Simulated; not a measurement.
# Te2W (model structure) sheet: optical absorption

Wanted: the polarisability per area and the absorbance of a Te2W (model structure) sheet. The structure is a model built here, which may or may not match a known phase.

Calculated with an electronic-structure code; DFT, PBE, plane-wave PAW, default files, scalar-relativistic, independent-particle optical response without local fields.

## Step 1: Starting point

The cell holds 3 atoms: 1 W and 2 Te. Cell: a = 3.620 Å, b = 3.620 Å, c = 31.080 Å, α = 90.0°, β = 90.0°, γ = 120.0°. All Mo replaced by W in a single layer of Te2Mo. Vacuum lies along c. The height across the vacuum is the one that the program set for its solve, not the one typed.

## Step 2: Relaxation

Spectra hang on bond lengths, so the cell is first brought to its minimum.

This step: DFT, PBE, plane-wave PAW, default files, scalar-relativistic, relaxation.

input.yaml reads:

```yaml
crystal:
  lattice:
    - [3.61984601, 0.0, 0.0]
    - [-1.80992301, 3.13487861, 0.0]
    - [0.0, 0.0, 19.579974]
  atoms:
    - { symbol: W, position: [0.66666667, 0.33333333, 0.5] }
    - { symbol: Te, position: [0.0, 0.0, 0.59295001] }
    - { symbol: Te, position: [0.0, 0.0, 0.40704999] }
  periodic: [true, true, false]
kpoints:
  mp_grid: { grid: [9, 9, 1] }
scf:
  occupations: { method: fermi_dirac, width: 0.05 }
hamiltonian:
  xc: pbe
  pseudopotentials: { kind: paw }
output:
  forces: true
  stress: true
relax:
  f_tol: 0.02
  max_steps: 50
  cell: {}
```

Command:

```console
$ dft run input.yaml --threads 4 --pin off --max-ram 8192MiB --backend cpu --events-out ev --progress --plain --runs-dir out
```

Numbers of over 12 decimals in the logs are rounded to 6 here.

What it wrote:

```text
Warning: crystal.periodic: the lattice vector that does not repeat stood 0.000° off the slab's normal, 19.580 Å along it as the deck builds it. The run solves the slab on a vector along the normal, 31.080 Å long, with every atom where it was (on the deck's vector they left 15.94 Å outside them, and the widest stretch free of ions among them is 1.82 Å). A fractional position that the run reports is one of the run's ce [...]
crystal.periodic: the lattice vector that does not repeat stood 0.000° off the slab's normal, 19.580 Å along it as the deck builds it. The run solves the slab on a vector along the normal, 31.080 Å long, with every atom where it was (on the deck's vector they left 15.94 Å outside them, and the widest stretch free of ions among them is 1.82 Å). A fractional position that the run reports is one of the run's cell, which [...]
Engine: dft, x86_64-unknown-linux-gnu
Pseudopotentials: kind: paw
Pseudopotential: W, paw, valence charge 14, recommended cutoff 420 eV (normal), W.paw
Pseudopotential: Te, paw, valence charge 16, recommended cutoff 420 eV (normal), Te.paw
Functional definition: PBE
  parameter kappa = 0.804
  parameter beta = 0.066725
  exchange = pbe_x(kappa = kappa, mu = beta*pi^2/3)
  correlation = pbe_c(beta = beta)
Crystal: 3 atoms, lattice volume = 352.687 Å³
Basis set: ecut = 420 eV, 6787 PW (Γ), exchange–correlation on 50×50×432 points (8 copies of the dense FFT grid, shifted against one another)
Bands: 28, of which v1, the nominal top of the filled ones, is band 23 counted from 1 (22 counted from 0)
Symmetry: 12 space group operations
Space group: P-6m2 (ITA 187), of the structure as read, at distance tolerance 7.1e-5 Å
k-points: 12 of 81 (time reversal used)
Non-local potential: W, projectors of the file, l = 0: 3, l = 1: 2, l = 2: 2, l = 3: 1
Non-local potential: Te, projectors of the file, l = 0: 2, l = 1: 2, l = 2: 2, l = 3: 2
PAW form: soft (Blöchl's): semilocal exchange-correlation on the pseudo side does not see the compensation charge
PAW one-centre angular grid: W, 590 points (default); XC on 64 Gauss nodes
PAW one-centre angular grid: Te, 590 points (default); XC on 64 Gauss nodes
Initial density: superposition of atomic densities (neutral atoms: chi_scale 0, normalization atom), corrected by the library's trained network
Initial wavefunctions: pseudopotential atomic-orbital guess
Functional: x = pbe(κ = 0.804, μ = 0.219515), c = pbe(β = 0.066725)
SCF iter   1: F=—  HF=-24344.891993 eV  |F-HF|=—  |Δ(HF+E_count)|=         —  Δρ=1.99e-3  dr2=6.29e-3  ethr=1.77e-3  ⟨swp⟩=14.8  Hψ=2441  notcnv=0
preconditioner: auto → Resta (q_TF=auto, 1.943 Å⁻¹)  ε∞=2.3  [insulator: Δε(μ)=0.955 eV  Ē_g=7.267 eV  σ=0.050 eV  W_gap=1.00  n_scr=18 (ndim 8)  ℏωp=8.4 eV  f_vac=0.752  D(μ)=0.00/eV (n_scr^D=0)  ε∞_Penn≈2.3  vacuum switching on, ρ_ref=3.8e-3 e/Å³]
SCF iter   2: F=—  HF=-24344.897882 eV  |F-HF|=—  |Δ(HF+E_count)|=   5.89e-3  Δρ=1.09e-3  dr2=1.89e-3  ethr=1.37e-5  ⟨swp⟩=3.5  Hψ=934  notcnv=0  defer=2
SCF iter   3: F=—  HF=-24344.900590 eV  |F-HF|=—  |Δ(HF+E_count)|=   2.71e-3  Δρ=3.20e-4  dr2=8.22e-4  ethr=4.12e-6  ⟨swp⟩=3.1  Hψ=576  notcnv=0  defer=2
SCF iter   4: F=—  HF=-24344.900488 eV  |F-HF|=—  |Δ(HF+E_count)|=   1.02e-4  Δρ=1.25e-4  dr2=2.18e-4  ethr=1.79e-6  ⟨swp⟩=3.0  Hψ=490  notcnv=0  defer=2
SCF iter   5: F=—  HF=-24344.900464 eV  |F-HF|=—  |Δ(HF+E_count)|=   2.39e-5  Δρ=4.84e-5  dr2=9.58e-6  ethr=4.74e-7  ⟨swp⟩=2.8  Hψ=472  notcnv=0  defer=2
SCF iter   6: F=—  HF=-24344.900554 eV  |F-HF|=—  |Δ(HF+E_count)|=   9.03e-5  Δρ=1.66e-5  dr2=2.11e-6  ethr=2.08e-8  ⟨swp⟩=3.2  Hψ=701  notcnv=0  defer=2
SCF iter   7: F=—  HF=-24344.900555 eV  |F-HF|=—  |Δ(HF+E_count)|=   3.35e-7  Δρ=5.00e-6  dr2=1.30e-7  ethr=4.58e-9  ⟨swp⟩=2.6  Hψ=482  notcnv=0  defer=2
SCF iter   8: F=-24344.900555 eV  HF=-24344.900555 eV  |F-HF|=5.09e-9  |Δ(HF+E_count)|=   6.38e-8  Δρ=6.67e-7  dr2=1.38e-9  ethr=2.17e-10  ⟨swp⟩=7.2  Hψ=1503  notcnv=0
SCF 1 converged in 8 iterations: F = -24344.900555 eV  dr2 = 1.38e-9
  greatest PAW one-centre occupation: 0.999 electrons in one spin orbital (limit 2), on the W atom at site 0 (counted from 0), in its partial waves of l = 0
relax step   1: F+E_penalty+E_count = -24344.90055472 eV  Δ(F+E_penalty+E_count) = +0.000e0 eV  max|allowed force component| = 4.058e-1 eV/Å  Δτ_max = 0.0000 Å  P = -2.464 N/m  Ω = 352.687 Å³  fix = [c, alpha, beta]  reactions: c -0.000 N/m  (8 SCF iters, dr2 threshold 1.00e-7 eV, accepted)
Crystal: 3 atoms, lattice volume = 340.488 Å³
Basis set: ecut = 420 eV, 6565 PW (Γ), exchange–correlation on 50×50×432 points (8 copies of the dense FFT grid, shifted against one another)
Initial density: handed on by an earlier stage of this run
Initial wavefunctions: those handed on with the density
iter 1 solved again at ethr=2.71e-4 eV; its pass at ethr=3.10e-3 eV (dr2=1.24e-1 eV) is discarded
SCF iter   1: F=—  HF=-24344.870339 eV  |F-HF|=—  |Δ(HF+E_count)|=         —  Δρ=3.83e-3  dr2=1.25e-1  ethr=2.71e-4  ⟨swp⟩=2.5  Hψ=2648  notcnv=0
preconditioner: auto → Resta (q_TF=auto, 1.954 Å⁻¹)  ε∞=2.2  [insulator: Δε(μ)=0.892 eV  Ē_g=7.650 eV  σ=0.050 eV  W_gap=1.00  n_scr=18 (ndim 8)  ℏωp=8.5 eV  f_vac=0.754  D(μ)=0.00/eV (n_scr^D=0)  ε∞_Penn≈2.2  vacuum switching on, ρ_ref=4.2e-3 e/Å³]
SCF iter   2: F=—  HF=-24344.871347 eV  |F-HF|=—  |Δ(HF+E_count)|=   1.01e-3  Δρ=3.26e-3  dr2=1.42e-1  ethr=2.71e-4  ⟨swp⟩=4.0  Hψ=627  notcnv=0
SCF iter   3: F=—  HF=-24344.852877 eV  |F-HF|=—  |Δ(HF+E_count)|=   1.85e-2  Δρ=1.03e-3  dr2=2.97e-3  ethr=2.71e-4  ⟨swp⟩=3.4  Hψ=623  notcnv=0  defer=2
SCF iter   4: F=—  HF=-24344.852017 eV  |F-HF|=—  |Δ(HF+E_count)|=   8.60e-4  Δρ=1.69e-4  dr2=1.33e-4  ethr=6.46e-6  ⟨swp⟩=3.3  Hψ=629  notcnv=0  defer=2
SCF iter   5: F=—  HF=-24344.852069 eV  |F-HF|=—  |Δ(HF+E_count)|=   5.21e-5  Δρ=3.83e-5  dr2=4.01e-6  ethr=2.88e-7  ⟨swp⟩=3.3  Hψ=658  notcnv=0  defer=2
SCF iter   6: F=-24344.852072 eV  HF=-24344.852071 eV  |F-HF|=7.02e-8  |Δ(HF+E_count)|=   2.30e-6  Δρ=6.00e-6  dr2=1.33e-7  ethr=6.52e-10  ⟨swp⟩=5.8  Hψ=1975  notcnv=0
SCF 2 converged in 6 iterations: F = -24344.852072 eV  dr2 = 1.33e-7
relax step   2: F+E_penalty+E_count = -24344.85207153 eV  Δ(F+E_penalty+E_count) = +4.848e-2 eV  max|allowed force component| = 1.153e0 eV/Å  Δτ_max = 0.0791 Å  P = +2.423 N/m  Ω = 340.488 Å³  energy of the carried Pulay correction = +5.540e-4 eV  fix = [c, alpha, beta]  (6 SCF iters, dr2 threshold 3.00e-7 eV, rejected (line search))
Crystal: 3 atoms, lattice volume = 345.900 Å³
Basis set: ecut = 420 eV, 6637 PW (Γ), exchange–correlation on 50×50×432 points (8 copies of the dense FFT grid, shifted against one another)
iter 1 solved again at ethr=1.42e-4 eV; its pass at ethr=3.10e-3 eV (dr2=6.54e-2 eV) is discarded
SCF iter   1: F=—  HF=-24344.939089 eV  |F-HF|=—  |Δ(HF+E_count)|=         —  Δρ=2.93e-3  dr2=6.52e-2  ethr=1.42e-4  ⟨swp⟩=2.2  Hψ=2522  notcnv=0
preconditioner: auto → Resta (q_TF=auto, 1.949 Å⁻¹)  ε∞=2.3  [insulator: Δε(μ)=1.028 eV  Ē_g=7.433 eV  σ=0.050 eV  W_gap=1.00  n_scr=18 (ndim 8)  ℏωp=8.5 eV  f_vac=0.749  D(μ)=0.00/eV (n_scr^D=0)  ε∞_Penn≈2.3  vacuum switching on, ρ_ref=4.0e-3 e/Å³]
SCF iter   2: F=—  HF=-24344.940216 eV  |F-HF|=—  |Δ(HF+E_count)|=   1.13e-3  Δρ=2.48e-3  dr2=8.57e-2  ethr=1.42e-4  ⟨swp⟩=3.6  Hψ=599  notcnv=0
SCF iter   3: F=—  HF=-24344.929977 eV  |F-HF|=—  |Δ(HF+E_count)|=   1.02e-2  Δρ=8.98e-4  dr2=2.57e-3  ethr=1.42e-4  ⟨swp⟩=3.0  Hψ=577  notcnv=0
SCF iter   4: F=—  HF=-24344.929415 eV  |F-HF|=—  |Δ(HF+E_count)|=   5.62e-4  Δρ=2.05e-4  dr2=2.20e-4  ethr=5.58e-6  ⟨swp⟩=3.2  Hψ=616  notcnv=0
SCF iter   5: F=—  HF=-24344.929395 eV  |F-HF|=—  |Δ(HF+E_count)|=   2.04e-5  Δρ=4.21e-5  dr2=1.09e-5  ethr=4.78e-7  ⟨swp⟩=3.3  Hψ=663  notcnv=0
SCF iter   6: F=—  HF=-24344.929403 eV  |F-HF|=—  |Δ(HF+E_count)|=   8.71e-6  Δρ=9.54e-6  dr2=5.56e-7  ethr=2.36e-8  ⟨swp⟩=3.0  Hψ=533  notcnv=0
SCF iter   7: F=—  HF=-24344.929482 eV  |F-HF|=—  |Δ(HF+E_count)|=   7.87e-5  Δρ=2.55e-6  dr2=4.83e-8  ethr=1.21e-9  ⟨swp⟩=3.6  Hψ=749  notcnv=0
SCF iter   8: F=—  HF=-24344.929482 eV  |F-HF|=—  |Δ(HF+E_count)|=   8.50e-9  Δρ=5.20e-7  dr2=3.45e-9  ethr=1.05e-10  ⟨swp⟩=3.5  Hψ=641  notcnv=0
SCF iter   9: F=—  HF=-24344.929482 eV  |F-HF|=—  |Δ(HF+E_count)|=   1.72e-9  Δρ=8.26e-8  dr2=2.23e-11  ethr=7.50e-12  ⟨swp⟩=2.8  Hψ=523  notcnv=0
SCF iter  10: F=-24344.929482 eV  HF=-24344.929482 eV  |F-HF|=3.64e-12  |Δ(HF+E_count)|=  5.38e-10  Δρ=2.57e-8  dr2=3.64e-12  ethr=1.00e-12  ⟨swp⟩=11.2  Hψ=2397  notcnv=0
SCF 3 converged in 10 iterations: F = -24344.929482 eV  dr2 = 3.64e-12
relax step   3: F+E_penalty+E_count = -24344.92948197 eV  Δ(F+E_penalty+E_count) = -2.893e-2 eV  max|allowed force component| = 7.694e-2 eV/Å  Δτ_max = 0.0111 Å  P = -0.913 N/m  Ω = 345.900 Å³  energy of the carried Pulay correction = +3.058e-4 eV  fix = [c, alpha, beta]  reactions: c -0.000 N/m  (10 SCF iters, accepted)
[...]
relax step   4: F+E_penalty+E_count = -24344.93394973 eV  Δ(F+E_penalty+E_count) = -4.468e-3 eV  max|allowed force component| = 2.028e-2 eV/Å  Δτ_max = 0.0086 Å  P = +0.123 N/m  Ω = 339.683 Å³  energy of the carried Pulay correction = +5.912e-4 eV  fix = [c, alpha, beta]  reactions: c +0.000 N/m  (6 SCF iters, dr2 threshold 3.00e-7 eV, accepted)
[...]
relax step   5: F+E_penalty+E_count = -24344.93410185 eV  Δ(F+E_penalty+E_count) = -1.521e-4 eV  max|allowed force component| = 4.768e-3 eV/Å  Δτ_max = 0.0041 Å  P = +0.003 N/m  Ω = 340.799 Å³  energy of the carried Pulay correction = +5.396e-4 eV  fix = [c, alpha, beta]  reactions: c +0.000 N/m  (6 SCF iters, dr2 threshold 2.57e-8 eV, accepted)
Basis set: ecut = 420 eV, 6565 PW (Γ), exchange–correlation on 48×48×432 points (8 copies of the dense FFT grid, shifted against one another)
Initial wavefunctions: pseudopotential atomic-orbital guess (no wavefunctions were taken with the density)
iter 1 solved again at ethr=6.09e-8 eV; its pass at ethr=3.10e-3 eV (dr2=2.80e-5 eV) is discarded
SCF iter   1: F=—  HF=-24344.933460 eV  |F-HF|=—  |Δ(HF+E_count)|=         —  Δρ=2.40e-5  dr2=2.78e-7  ethr=6.09e-8  ⟨swp⟩=7.1  Hψ=4090  notcnv=0
preconditioner: auto → Resta (q_TF=auto, 1.954 Å⁻¹)  ε∞=2.3  [insulator: Δε(μ)=1.061 eV  Ē_g=7.463 eV  σ=0.050 eV  W_gap=1.00  n_scr=18 (ndim 8)  ℏωp=8.5 eV  f_vac=0.749  D(μ)=0.00/eV (n_scr^D=0)  ε∞_Penn≈2.3  vacuum switching on, ρ_ref=4.0e-3 e/Å³]
SCF iter   2: F=—  HF=-24344.933555 eV  |F-HF|=—  |Δ(HF+E_count)|=   9.46e-5  Δρ=1.20e-5  dr2=7.91e-8  ethr=6.05e-10  ⟨swp⟩=4.2  Hψ=917  notcnv=0
SCF iter   3: F=—  HF=-24344.933555 eV  |F-HF|=—  |Δ(HF+E_count)|=   9.61e-8  Δρ=3.81e-6  dr2=1.41e-7  ethr=1.72e-10  ⟨swp⟩=2.9  Hψ=668  notcnv=0
SCF iter   4: F=—  HF=-24344.933555 eV  |F-HF|=—  |Δ(HF+E_count)|=   1.58e-8  Δρ=1.58e-6  dr2=5.62e-9  ethr=1.72e-10  ⟨swp⟩=3.1  Hψ=518  notcnv=0
SCF iter   5: F=—  HF=-24344.933555 eV  |F-HF|=—  |Δ(HF+E_count)|=   1.82e-9  Δρ=3.19e-7  dr2=1.16e-10  ethr=1.22e-11  ⟨swp⟩=3.4  Hψ=614  notcnv=0
SCF iter   6: F=—  HF=-24344.933555 eV  |F-HF|=—  |Δ(HF+E_count)|=  3.78e-10  Δρ=5.70e-8  dr2=2.30e-11  ethr=1.00e-12  ⟨swp⟩=2.8  Hψ=541  notcnv=0
SCF iter   7: F=-24344.933555 eV  HF=-24344.933555 eV  |F-HF|=1.46e-10  |Δ(HF+E_count)|=  2.91e-11  Δρ=1.43e-8  dr2=1.81e-12  ethr=1.00e-12  ⟨swp⟩=9.8  Hψ=2006  notcnv=0
SCF 6 converged in 7 iterations: F = -24344.933555 eV  dr2 = 1.81e-12
relax step   6: F+E_penalty+E_count = -24344.93355463 eV  Δ(F+E_penalty+E_count) = +5.472e-4 eV  max|allowed force component| = 4.868e-3 eV/Å  Δτ_max = 0.0000 Å  P = +0.003 N/m  Ω = 340.799 Å³  fix = [c, alpha, beta]  reactions: c +0.000 N/m  stress off target by 2.93e-3 N/m on what of the cell is left free  SCF on the basis re-selected at this cell (its energy is not comparable with the rows above)  (7 SCF iters)
basis re-selected at this cell: Δ(F+E_penalty+E_count) = +5.472e-4 eV, ΔP = -0.000 N/m vs the last step (what re-selecting the basis moved, of the pressure what is left beyond the Pulay correction that the steps carried, after the strain that the cell walked since its last selection, with what the two solves' SCF thresholds leave and, on support functions, any second-order correction that the steps lacked; it is no measure of the basis error at this ecutwfc). The dense FFT grid was sized anew with the basis: this SCF ran on 24×24×216 points, the steps before it on 25×25×216, so part of this shift can come from that change (see relax.cell in the input reference). [rest of the remark cut]
SCF converged after 7 iterations
Free energy (F): -24344.933555 eV
Harris-Foulkes:  -24344.933555 eV  (|F-HF|=1.46e-10)
Internal energy: -24344.933553 eV  (E = F + TS)
E sigma→0 (E₀):  -24344.933554 eV
Entropy (-TS):   -0.000001 eV (-0.000 meV/atom)
Fermi energy:    -4.149693 eV
--- Per-component energies (eV) ---
  E_band       = -1405.611882
  E_kinetic    = 811.696000
  E_local      = -106616.580310  (includes V_loc(G=0)·N_el)
  E_nonlocal   = -618.345239
  E_hartree    = 53175.569965
  E_xc         = -515.124994
  E_vxc        = -446.634135  (∫ρ·V_xc dr)
  E_paw        = -17888.442944  (= ΣΔE_a)
  E_vpaw       = -886.887598  (= ΣTr[D̂ρ^β])
  E_aug_tail   = -0.000422  (compensation charges beyond the density's cutoff)
  E_ewald      = 47306.294390
  E_smearing   = -0.000001  (= −TS)
  E_closure    = -0.000000  (closes the sum)
  Σ components = -24344.933555   (vs F -24344.933555, Δ=0.00e0)
--- Forces (eV/Å), atoms counted from 1 ---
  atom   1  W      0.00000000     0.00000000    -0.00000000
  atom   2  Te    -0.00000000    -0.00000000     0.00486795
  atom   3  Te    -0.00000000    -0.00000000    -0.00486795
  max |Σ_I F_I| component: 1.16e-17 eV/Å
--- 2D stress c σ (N/m, compression-positive) ---
        0.002927       0.000000      -0.000000
        0.000000       0.002927      -0.000000
       -0.000000      -0.000000       0.000000
  P = ½ c Tr σ = 0.0029 N/m
--- Relaxed structure (5 steps of the walk, 4 accepted, 1 SCFs on fresh bases) ---
  F+E_penalty+E_count = -24344.93355463 eV   max|allowed force component| = 4.868e-3 eV/Å   (the final SCF, on the basis selected at the relaxed cell)
  cell:  # Å, volume = 340.7989 Å³
    - [3.558315, 2.8376819495417877e-9, 0]
    - [-1.779158, 3.081591, 0]
    - [0, 0, 31.079835]
  atoms:
    - { symbol: W, position: [0.666667, 0.333333, 0.314995] }
    - { symbol: Te, position: [-8.631744805675922e-17, 6.167905696954367e-17, 0.373343] }
    - { symbol: Te, position: [-8.638391137533067e-17, 6.167905696960488e-17, 0.256646] }
```

Elapsed: 18 s, on 4 threads of Intel Xeon Platinum 8488C (Sapphire Rapids), shared host; peak memory 0.72 GiB; 50 s of CPU time.

With the open boundary the program solves in a cell lengthened to 31.1 Å along the normal; volumes below are of that cell.

Step by step:

| step | energy less that of the first step (eV) | largest force component (eV/Å) | volume (Å³) |
| --- | --- | --- | --- |
| 1 | 0.0000 | 0.4058 | 352.69 |
| 2 | 0.0485 | 1.1527 | 340.49 |
| 3 | -0.0289 | 0.0769 | 345.90 |
| 4 | -0.0334 | 0.0203 | 339.68 |
| 5 | -0.0335 | 0.0048 | 340.80 |
| 6* | -0.0330 | 0.0049 | 340.80 |

Relaxation steps marked * repeat the geometry before them on a plane-wave basis chosen anew for their cell, so energy and pressure can jump there. Relaxation step 2 was tried and not accepted.

Forces are held to the 12 operations that the run works with; a distortion that breaks them can't arise in this run.

| cell as run | before | after | change |
| --- | --- | --- | --- |
| a (Å) | 3.620 | 3.558 | -1.7 % |
| b (Å) | 3.620 | 3.558 | -1.7 % |

Final coordinates:

```xyz
3
Lattice="3.5583 0.0000 0.0000 -1.7792 3.0816 0.0000 0.0000 0.0000 31.0798" Properties=species:S:1:pos:R:3
W     1.7792    1.0272    9.7900
Te    0.0000    0.0000   11.6034
Te    0.0000    0.0000    7.9765
```

The relaxation ends with a largest force component of 0.0049 eV/Å.

(Part 1 of 2 ends here.)

[Logs are printed without paths, hosts, clocks, repeated set-up lines and the standing remarks that a program may print on its own settings, such as how far it seeks lower states.]

[Hosts, paths, dates, database ids (printed as entryN), source tags and the programs' standing remarks are cut or masked in the printed files.]
